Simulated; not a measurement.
```json
{"subject": "NaErSe2: spectral function in the small cell's zone", "lattice_ang": [[2.0408, 1.1783, 6.9206], [-2.0408, 1.1783, 6.9206], [0.0, -2.3565, 6.9206]], "atoms": [["Er", 0.0, 0.0, 0.0], ["Se", 0.743, 0.743, 0.743], ["Se", 0.257, 0.257, 0.257], ["Na", 0.5, 0.5, 0.5]], "method": "DFT, LDA+U, plane-wave PAW, default files, scalar-relativistic", "program": "unnamed code", "settings": "cutoff 420 eV, 8×8×8 k-mesh, Fermi-Dirac occupations, smearing width 0.02 eV, collinear spin, photon energies (21.2, 40.8, 1486.7, 5950) eV, gaussian fwhm 0.3 eV, lorentzian fwhm at zero 0.1 eV, sample temperature 77 K, light linear, analyser angle 30 deg from the beam (unpolarised) or the polarisation (linear), emission gaussian fwhm 0.3 eV, DOS k mesh 10×10×10, DOS method tetrahedron, spectral half width 0.08 eV, supercell matrix ([1, 1, -2], [1, 0, -2], [0, 1, -2]), paw, starting moments 3 0 0 0 μB", "cost": "1 run, 58 s in all on 4 threads of Intel Xeon Platinum 8488C (Sapphire Rapids), shared host (the runs of this entry)", "notes": "In doubt: a part-filled 4f shell, where there is one, can sit in one of many states, so energies may not be the lowest and differences between runs may mislead; derivatives with an open 4f shell can jump between states, which bears on forces and vibrations. The run is spin-polarised, with a total moment of 3.00 μB a cell (absolute 3.01). The program’s warnings: given moment on shells and stability check not made. Band theory can’t give the multiplets or the screened and unscreened peaks that open f shells show in photoemission, so the f part is a rough guide. Spin–orbit coupling is left out, which matters for the heavy atoms here. Semilocal Kohn–Sham gaps are too small.", "results": {"least_gap_of_the_main_run_on_its_meshes_and_path": "0.68 eV", "weight_of_the_stored_levels_near_the_edges_6_ev_each_way_at_most_held_by_levels_of_under_half_a_state": "22 %, in 9.7 levels a point", "strongest_listed_peak_within_13_ev_of_the_zero_at_1486p7_ev": "7.7 eV binding, mostly Er 4f", "strongest_listed_peak_within_13_ev_of_the_zero_at_21p2_ev": "1.9 eV binding, mostly Se 4p", "er_4f_centre_of_the_filled_part": "-7.18 eV (11.1 states an atom)"}}
```

[Logs are printed without paths, hosts, clocks, repeated set-up lines and the standing remarks that a program may print on its own settings, such as how far it seeks lower states.]

[Hosts, paths, dates, database ids (printed as entryN), source tags and the programs' standing remarks are cut or masked in the printed files.]

[Maps of the electrostatic potential energy from the program leave out the sawtooth potential of an applied field or a dipole correction, so their vacuum need not be flat; work functions include it.]
